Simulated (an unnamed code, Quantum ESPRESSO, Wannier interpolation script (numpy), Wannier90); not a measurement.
**NiPt: anisotropy of the anomalous Hall effect**

The moments of NiPt are set along different axes. Does the Hall vector follow them, and does its size change?

Method: PBE, plane waves, spinors with spin–orbit coupling; Wannier interpolation on the unnamed code's states.

### Step 1. Starting point

It takes space group P4/mmm (No. 123, tetragonal). Conventional cell: a = 2.710 Å, b = 2.710 Å, c = 3.578 Å, α = 90.00°, β = 90.00°, γ = 90.00°. Ni has 8 Pt at 2.62 Å and 4 Ni at 2.71 Å nearest. Nearest to Pt lie 8 Ni at 2.62 Å and 4 Pt at 2.71 Å. Farther neighbours are not listed.

The cell is taken from the Materials Project. The cell comes from a database of computed structures and need not be a phase that has been made.

### Step 2. The state with spin–orbit coupling, the unnamed code

Anomalous and spin Hall currents need spin–orbit coupling here, so the states are spinors from the start. The run fixes the density and the energy scale for the windows of the Wannier step. With the coupling on, the direction of the moments lowers the symmetry and decides which components may be finite. A path through the zone is solved too, as a test for the model.

Starting order: parallel moments, majority spin along (0.00, 0.00, 1.00).

File input.yaml:

```yaml
crystal:
  lattice:
    - [2.7099397941, 0.0, 0.0]
    - [0.0, 2.7099397941, 0.0]
    - [0.0, 0.0, 3.57832]
  atoms:
    - { symbol: Ni, position: [0.5, 0.5, 0.5], spin: 1.0, spin_axis: [0.0, 0.0, 1.0] }
    - { symbol: Pt, position: [0.0, 0.0, 0.0] }
kpoints:
  mp_grid: { grid: [8, 8, 6] }
  band_path:
    path:
      - [0.0, 0.0, 0.0]
      - [0.0, 0.5, 0.0]
      - [0.5, 0.5, 0.0]
      - [0.0, 0.0, 0.0]
      - [0.0, 0.0, 0.5]
      - [0.0, 0.5, 0.5]
    npoints: 15
scf:
  occupations: { method: fermi_dirac, width: 0.05 }
  n_extra_bands: 18
  max_iter: 120
hamiltonian:
  xc: pbe
  pseudopotentials: { kind: nc_fr }
magnetization:
  noncollinear: true
  spin_orbit: true
basis:
  ecutwfc: 1070.0
output:
  write_bands: true
  eigenvalues: true
checkpoint:
  write: ck
```

Run with:

```console
> dft run input.yaml --threads 2 --pin off --max-ram 6144MiB --backend cpu --events-out ev --progress --plain --runs-dir out
```

Numbers of over 12 decimals in the logs are rounded to 6 here.

The log of the run:

```text
Warning: basis.ecutwfc = 1070 eV is below the records' recommended 1333.357926 eV, and the density's cutoff is lower with it unless basis.ecutrho_ratio is high enough to keep the records' density cutoff: compare with a run at a higher cutoff
scf.n_extra_bands = 18 over 36 filled bands (N_el = 36.0): the run solves 54 bands
Engine: dft, aarch64-unknown-linux-gnu
Pseudopotentials: kind: nc_fr
[...]
k-point 0: bands = [... 32 lower, 20.9074, 20.9368, 21.0724, 21.6117, 21.6551, 22.0237, 24.0609, 24.0616, ... 14 higher]
  k-point 1: bands = [... 32 lower, 20.6395, 20.8057, 20.8178, 21.2413, 21.4870, 21.6947, 22.5776, 22.6033, ... 14 higher]
  k-point 2: bands = [... 32 lower, 20.0422, 20.1559, 20.4774, 20.4785, 20.5312, 20.7434, 21.0216, 21.1539, ... 14 higher]
  k-point 59: bands = [... 32 lower, 20.4120, 21.1737, 21.9307, 22.1967, 27.2290, 27.4522, 28.3763, 28.5252, ... 14 higher]
[key lines of the parts left out:]
SCF converged after 18 iterations
Magnetization: |M| = 1.0376 μB,  M = (-0.0000, +0.0000, +1.0376) μB
Free energy (F): -8124.935808 eV
Fermi energy:    21.197845 eV
```

It took 88 s on 2 threads of Arm Neoverse V1, shared host; peak memory 0.7 GiB.

This step gave:

```yaml
fermi_energy: 21.20 eV
magnetization: 1.038 μB
```

The run ends ferromagnetic, in the typed pattern.

The cutoff lies under the one recommended for these potentials, to save time; total energies need not be converged at it.

### Step 3. Wannier functions

Hall sums need up to millions of k-points, far too many to solve directly. Wannier functions carry the Hamiltonian from a coarse mesh to any point. States in the frozen window are kept exactly on the mesh, and the wide outer window gives the s and p orbitals states to project on.

Trial orbitals: Ni 4s, Ni 4p, Ni 3d, Pt 6s, Pt 6p and Pt 5d (36 spinor functions). The windows are counted from the Fermi energy of the run before: outer to 44.7 eV above it, frozen to 3.0 eV.

input.yaml, the sections that differ from step 2:

```yaml
kpoints:
  mp_grid: { grid: [8, 8, 6] }
checkpoint:
  read: ck
  post_process_only: true
output:
  wannier:
    kmesh: [5, 5, 4]
    projections:
      - { species: Ni, l: s, shell: 4 }
      - { species: Ni, l: p, shell: 4 }
      - { species: Ni, l: d, shell: 3 }
      - { species: Pt, l: s, shell: 6 }
      - { species: Pt, l: p, shell: 6 }
      - { species: Pt, l: d, shell: 5 }
    seedname: w
    disentanglement: { window: [11.32, 65.88], frozen_window: [11.32, 24.2] }
# crystal, scf, hamiltonian, magnetization, basis: as in step 2
```

The log of the run:

```text
[...]
Ni: the file doesn't list 4p, so it is added from the neutral free atom
Pt: the file doesn't list 6p, so it is added from the neutral free atom
[...]
Crystal: 2 atoms, lattice volume = 26.278 Å³
Basis set: ecut = 1070 eV, 2059 PW (Γ)
Bands: 54, of which v1, the nominal top of the filled ones, is band 36 counted from 1 (35 counted from 0)
Symmetry: 8 space group operations + 8 with time reversal
[...]
--- Band table (eV; the first three rows and the last of 60) ---
  k-point 0: bands = [... 32 lower, 20.9074, 20.9368, 21.0724, 21.6117, 21.6551, 22.0237, 24.0609, 24.0616, ... 14 higher]
  k-point 1: bands = [... 32 lower, 20.6395, 20.8057, 20.8178, 21.2413, 21.4870, 21.6947, 22.5776, 22.6033, ... 14 higher]
  k-point 2: bands = [... 32 lower, 20.0422, 20.1559, 20.4774, 20.4785, 20.5312, 20.7434, 21.0216, 21.1539, ... 14 higher]
  k-point 59: bands = [... 32 lower, 20.4120, 21.1737, 21.9307, 22.1967, 27.2290, 27.4522, 28.3763, 28.5252, ... 14 higher]
[key lines of the parts left out:]
Magnetization: |M| = 1.0376 μB,  M = (-0.0000, +0.0000, +1.0376) μB
Free energy (F): -8124.935808 eV
Fermi energy:    21.197845 eV
```

It took 2.2 min on 2 threads; peak memory 1.3 GiB; 4.3 min of CPU time.

The run warns that some states missed the solver's threshold; the test on the path below shows whether that reached the model.

The run wrote the overlaps, projections and energies for the next step.

### Step 4. Berry-phase sums

The Berry curvature peaks sharply where spin–orbit coupling splits states near the Fermi energy, so the sum is repeated on finer meshes, and a temperature smooths the occupation step.

A script picks the subspace from the projections, lowers the spread by a short descent, and takes spin and orbital operators from the orthonormalised projections. Pairs of states closer than 0.02 eV are damped in the spin and orbital sums (the key broadening serves the optics alone). Meshes are rounded to multiples of the Wannier mesh, and the results are averaged over the point group, which imposes its zeros and equalities. The tops of the windows are set anew from the energies on the Wannier mesh. The key l_leaves_out drops the listed p shells from the orbital operator. Vectors are given as (σ_yz, σ_zx, σ_xy). The axis is that of the majority spin, which the programs print as a positive magnetization (up less down electrons); the magnetic moment of electrons points against their spin, so papers that count along it give the other sign.

File berry.in:

```
seed = w
model = projections
fermi_energy = 21.19785
temperature = 300
threads = 2
electrons = 20
moments = -0.000 0.000 0.715  0.000 -0.000 0.296
meshes = 20 20 16  45 45 36  65 65 52
reduce_mesh = true
outer_window = 11.32 65.07
frozen_window = 11.32 24.20
subspace_iterations = 15
spread_steps = 150
start = atomic
l_leaves_out = 2 5  # p shells of the metals
broadening = 0.1
plane = -0.5 -0.5 -0.0  1 0 0  0 1 0
plane_points = 61
node_window = 0.2
node_mesh = 14
tight_binding_limit = true
bands_file = bands.tsv
path = 0 0 0  0 0.5 0  0.5 0.5 0  0 0 0  0 0 0.5  0 0.5 0.5
check_window = 1.5
```

Run with:

```console
> python berry.py berry.in
```

The log of the run:

```text
Wannier interpolation of Berry-phase quantities

 bands 86, functions 36, k-points 100 (5 5 4), neighbours 6
 states in the outer window: 62 to 69; frozen: 20 to 24
 subspace: Omega_I = 23.7391 A^2 after 15 iterations; least singular value of the projections 6.58e-02; spread descent 58 steps; share on the trial orbitals 0.9894
 total spread 38.3862 A^2
   n      centre (A)                     spread (A^2)
   1    1.3549    1.3550    1.7893     1.3065
   2    1.3550    1.3548    1.7892     1.3131
   3    1.3550    1.3550    1.7890     1.5880
   4    1.3550    1.3550    1.7891     1.6102
   5    1.3550    1.3550    1.7892     1.5363
   6    1.3550    1.3550    1.7892     1.5412
[...]
sums are averaged over 16 operations of the point group (8 with time reversal)
 Fermi level of the model for 20 electrons at 300 K: 21.1995 eV (+2 meV from the typed one)

 bands on the path within 1.5 eV of the Fermi level: miss against the run's own, r.m.s. 19.1 meV, largest 157 meV (1395 levels)
 model ready after 18 s

 anomalous Hall conductivity at the Fermi level (S/cm)
   mesh            T = 0: yz          zx          xy    |  T: yz          zx          xy       seconds   points summed
   20   20   16          0.0         0.0      1168.9  |         0.0         0.0      1143.7       9.1      6400
   45   45   36          0.0         0.0      1293.3  |         0.0         0.0      1200.1      10.8      7500
   65   65   52          0.0         0.0      1283.1  |         0.0         0.0      1217.2      27.6     19600
 mesh 20 20 16: spin Hall z:xy x:yz y:zx    1736.9    2367.9    2125.8; orbital    1660.6    1296.6    1045.6; Nernst   0.000   0.000  -1.619
 mesh 45 45 36: spin Hall z:xy x:yz y:zx    1726.8    2310.9    2098.8; orbital    1730.1    1159.2    1037.2; Nernst   0.000   0.000  -1.505
 mesh 65 65 52: spin Hall z:xy x:yz y:zx    1722.7    2265.9    2144.2; orbital    1727.4    1163.0    1019.8; Nernst   0.000   0.000  -1.250
 without the off-diagonal position elements, mesh 45 45 36, at T:         0.0         0.0      1202.6
 largest part removed by the averaging on the shifted mesh 20 20 16 (noise of model and mesh): ahc 44, shc 166, ohc 145

 at the Fermi level, T = 300 K: states below 20.000, density of states 3.007 /eV a cell
 anomalous Nernst conductivity yz zx xy (A/(m K)):     0.000     0.000    -1.250
 plasma energies xx yy zz (eV):    5.761    5.761    5.146
 spin moment of the model (muB):    0.000    0.000    0.997
 orbital moment about the atoms (muB):   0.0000   0.0000   0.1081
 spin Hall conductivity ((hbar/e) S/cm); rows current, columns field
   x         0.0        0.0        0.0
             0.0        0.0     2265.9
             0.0    -2144.2        0.0
   y         0.0        0.0    -2265.9
             0.0        0.0        0.0
          2144.2        0.0        0.0
   z         0.0     1722.7        0.0
         -1722.7        0.0        0.0
             0.0        0.0        0.0
 orbital (atom-centred) Hall conductivity ((hbar/e) S/cm); rows current, columns field
   x         0.0        0.0        0.0
             0.0        0.0     1163.0
             0.0    -1019.8        0.0
   y         0.0        0.0    -1163.0
             0.0        0.0        0.0
          1019.8        0.0        0.0
   z         0.0     1727.4        0.0
         -1727.4        0.0        0.0
             0.0        0.0        0.0
[...]
curvature map on 61 x 61 points: largest |Omega| x y z (A^2)        0.0        0.0      125.2

 touching points of neighbouring bands within 0.2 eV: 40 found (12 s; the search isn't exhaustive)
    k (fractional)              lower band  E-EF (eV)  Chern number
  -0.5000  -0.5000   0.1001       16       0.006 line or unresolved
   0.0171   0.2148   0.4337       21      -0.128 line or unresolved
   0.2148   0.0171   0.4337       21      -0.128 line or unresolved
   0.3626  -0.1278   0.0000       21       0.065 line or unresolved
  -0.1278   0.3626   0.0000       21       0.065 line or unresolved
  -0.3335  -0.3518   0.0000       19      -0.149 line or unresolved
  -0.5000   0.0000  -0.2805       20       0.111       +1
   0.0000   0.5000  -0.2805       20       0.111       +1
   0.0866  -0.3456   0.0000       21      -0.025 line or unresolved
  -0.3456   0.0866   0.0000       21      -0.025 line or unresolved
   0.0000   0.5000   0.4972       19      -0.109       +1
   0.5000   0.0000   0.4972       19      -0.109       +1
  -0.0628  -0.3373   0.0000       21      -0.068 line or unresolved
  -0.3373  -0.0628   0.0000       21      -0.068 line or unresolved
   0.2444   0.0054  -0.5000       23       0.165 line or unresolved
   0.0054   0.2444   0.5000       23       0.165 line or unresolved
   0.3709   0.3781   0.0000       20       0.127 line or unresolved
  -0.3286   0.4334   0.0000       18      -0.008 line or unresolved
   0.4334  -0.3286   0.0000       18      -0.008 line or unresolved
  -0.0543  -0.3348   0.0000       21      -0.081 line or unresolved
  -0.3348  -0.0543   0.0000       21      -0.081 line or unresolved
  -0.4800   0.0151  -0.5000       20      -0.019 line or unresolved
   0.0151  -0.4800   0.5000       20      -0.019 line or unresolved
   0.1494   0.3719   0.0000       21       0.117 line or unresolved
   0.3719   0.1494   0.0000       21       0.117 line or unresolved
   0.0318  -0.2099   0.5000       23       0.181 line or unresolved
  -0.2099   0.0318  -0.5000       23       0.181 line or unresolved
   0.0000   0.5000   0.2805       20       0.111       -1
   0.5000   0.0000   0.2805       20       0.111       -1
   0.3279  -0.0209   0.0000       21      -0.116 line or unresolved
  -0.0209   0.3279   0.0000       21      -0.116 line or unresolved
  -0.2148   0.0171   0.4337       21      -0.128 line or unresolved
   0.0171  -0.2148   0.4337       21      -0.128 line or unresolved
   0.3329   0.0472   0.0000       21      -0.091 line or unresolved
   0.0472   0.3329   0.0000       21      -0.091 line or unresolved
   0.0106   0.3269   0.0000       21      -0.121 line or unresolved
   0.3269   0.0106   0.0000       21      -0.121 line or unresolved
   0.0000   0.0000  -0.2632       22       0.103       -1
  -0.5000   0.0000  -0.4972       19      -0.109       -1
   0.0000  -0.5000  -0.4972       19      -0.109       -1

 done after 91 s
```

Run time: 91 s. Hardware: 2 threads; peak memory 0.43 GiB; 2.5 min of CPU time.

The model follows the run's bands within 1.5 eV of the Fermi energy to 19 meV r.m.s. and 157 meV at worst, inside the 50 and 400 meV that were set as limits.

On the meshes from coarse to fine the Hall conductivity along the spin axis at 300 K reads 1144, 1200 and 1217 S/cm. The last step changes it by about 1 %, so at the Fermi energy the sum has settled for this model.

On the meshes from coarse to fine the spin Hall component z:xy at 300 K reads 1737, 1727 and 1723 (hbar/e) S/cm. The last step changes it by under 1 %, so at the Fermi energy the sum has settled for this model.

T = 300 K, mesh [65, 65, 52]. Table of anomalous Hall conductivity, xy by shift of the Fermi energy, zero at the neutral filling:

shift of the Fermi energy (eV), anomalous Hall conductivity, xy (S/cm) and a bar from the least value:
```
    -1.50        345 ######################
    -1.35       -311 ##################
    -1.20        -58 ###################
    -1.05       -198 ###################
    -0.95      -1142 #############
    -0.80      -2587 ####
    -0.65      -3314 
    -0.50      -2285 ######
    -0.35      -1495 ###########
    -0.20       -244 ##################
    -0.05       1090 ##########################
     0.00       1217 ###########################
     0.05       1271 ###########################
     0.20       1729 ##############################
     0.35       1500 #############################
     0.50        959 #########################
     0.65        489 #######################
     0.80        289 #####################
     0.95        208 #####################
     1.05        184 #####################
     1.20        153 #####################
     1.35        136 #####################
     1.50        143 #####################
```

T = 300 K, mesh [65, 65, 52]. The spin Hall conductivity, z:xy by shift of the Fermi energy, zero at the neutral filling:

shift of the Fermi energy (eV), spin Hall conductivity, z:xy ((hbar/e) S/cm) and a bar from the least value:
```
    -1.50       -303 
    -1.40       -120 ###
    -1.30       -121 ###
    -1.20        -89 ###
    -1.10       -264 #
    -1.00       -190 ##
    -0.90        452 ###########
    -0.80        970 ###################
    -0.65       1378 #########################
    -0.55       1430 ##########################
    -0.45       1544 ###########################
    -0.35       1660 #############################
    -0.25       1596 ############################
    -0.15       1486 ##########################
    -0.05       1637 #############################
     0.00       1723 ##############################
     0.05       1726 ##############################
     0.15       1602 ############################
     0.25       1457 ##########################
     0.35       1207 ######################
     0.45       1015 ###################
     0.55        877 #################
     0.65        770 ################
     0.80        606 #############
     0.90        526 ############
     1.00        473 ###########
     1.10        439 ###########
     1.20        402 ##########
     1.30        359 ##########
     1.40        306 #########
     1.50        242 ########
```

### Step 5. Self-consistent run, the unnamed code

The moments are set along another axis, and the chain is run anew.

Starting order: parallel moments, majority spin along (1.00, 0.00, 0.00).

input.yaml, the sections that differ from step 3:

```yaml
crystal:
  lattice:
    - [2.7099397941, 0.0, 0.0]
    - [0.0, 2.7099397941, 0.0]
    - [0.0, 0.0, 3.57832]
  atoms:
    - { symbol: Ni, position: [0.5, 0.5, 0.5], spin: 1.0, spin_axis: [1.0, 0.0, 0.0] }
    - { symbol: Pt, position: [0.0, 0.0, 0.0] }
kpoints:
  mp_grid: { grid: [8, 8, 6] }
  band_path:
    path:
      - [0.0, 0.0, 0.0]
      - [0.0, 0.5, 0.0]
      - [0.5, 0.5, 0.0]
      - [0.0, 0.0, 0.0]
      - [0.0, 0.0, 0.5]
      - [0.0, 0.5, 0.5]
    npoints: 15
output:
  write_bands: true
  eigenvalues: true
checkpoint:
  write: ck
# scf, hamiltonian, magnetization, basis: as in step 3
```

Run with:

```console
> dft run input.yaml --threads 2 --pin off --max-ram 6144MiB --backend cpu --events-out ev --progress --plain --runs-dir out
```

The log of the run:

```text
[...]
Crystal: 2 atoms, lattice volume = 26.278 Å³
Basis set: ecut = 1070 eV, 2059 PW (Γ)
Bands: 54, of which v1, the nominal top of the filled ones, is band 36 counted from 1 (35 counted from 0)
Symmetry: 4 space group operations + 4 with time reversal
[...]
k-points: 100 of 384 (time reversal used)
[...]
k-point 0: bands = [... 32 lower, 20.8208, 20.9869, 21.1568, 21.3982, 21.8858, 21.9322, 24.0609, 24.0618, ... 14 higher]
  k-point 1: bands = [... 32 lower, 20.6250, 20.6710, 20.9212, 21.2132, 21.5542, 21.6430, 22.5700, 22.6120, ... 14 higher]
  k-point 2: bands = [... 32 lower, 20.1515, 20.2540, 20.3475, 20.4509, 20.6434, 20.7456, 20.9495, 21.1842, ... 14 higher]
  k-point 99: bands = [... 32 lower, 20.4142, 21.1754, 21.9294, 22.1947, 27.3166, 27.3525, 28.3782, 28.5249, ... 14 higher]
[key lines of the parts left out:]
SCF converged after 18 iterations
Magnetization: |M| = 1.0272 μB,  M = (+1.0272, +0.0000, +0.0000) μB
Free energy (F): -8124.935301 eV
Fermi energy:    21.194948 eV
```

Run time: 2.1 min. Hardware: 2 threads; peak memory 0.88 GiB.

Read from the output:

```
Fermi energy  : 21.19 eV
magnetization : 1.027 μB
```

The run ends ferromagnetic, in the typed pattern.

(Continued in part 2 of 2.)

[Logs and program files are shortened in this print: banners, set-up blocks, solver, clock and traceback lines can be left out without a mark of their own.]

[Logs are printed without paths, hosts, clocks, repeated set-up lines and the standing remarks that a program may print on its own settings, such as how far it seeks lower states.]

[Hosts, paths, dates, database ids (printed as entryN), source tags and the programs' standing remarks are cut or masked in the printed files.]

[Where a cell is said to come from a database of computed structures, the database is the Materials Project.]

[Lattice constants of own cells that a recipe calls measured were typed without a cited source.]

[This study's Quantum ESPRESSO runs used version 7.5.]
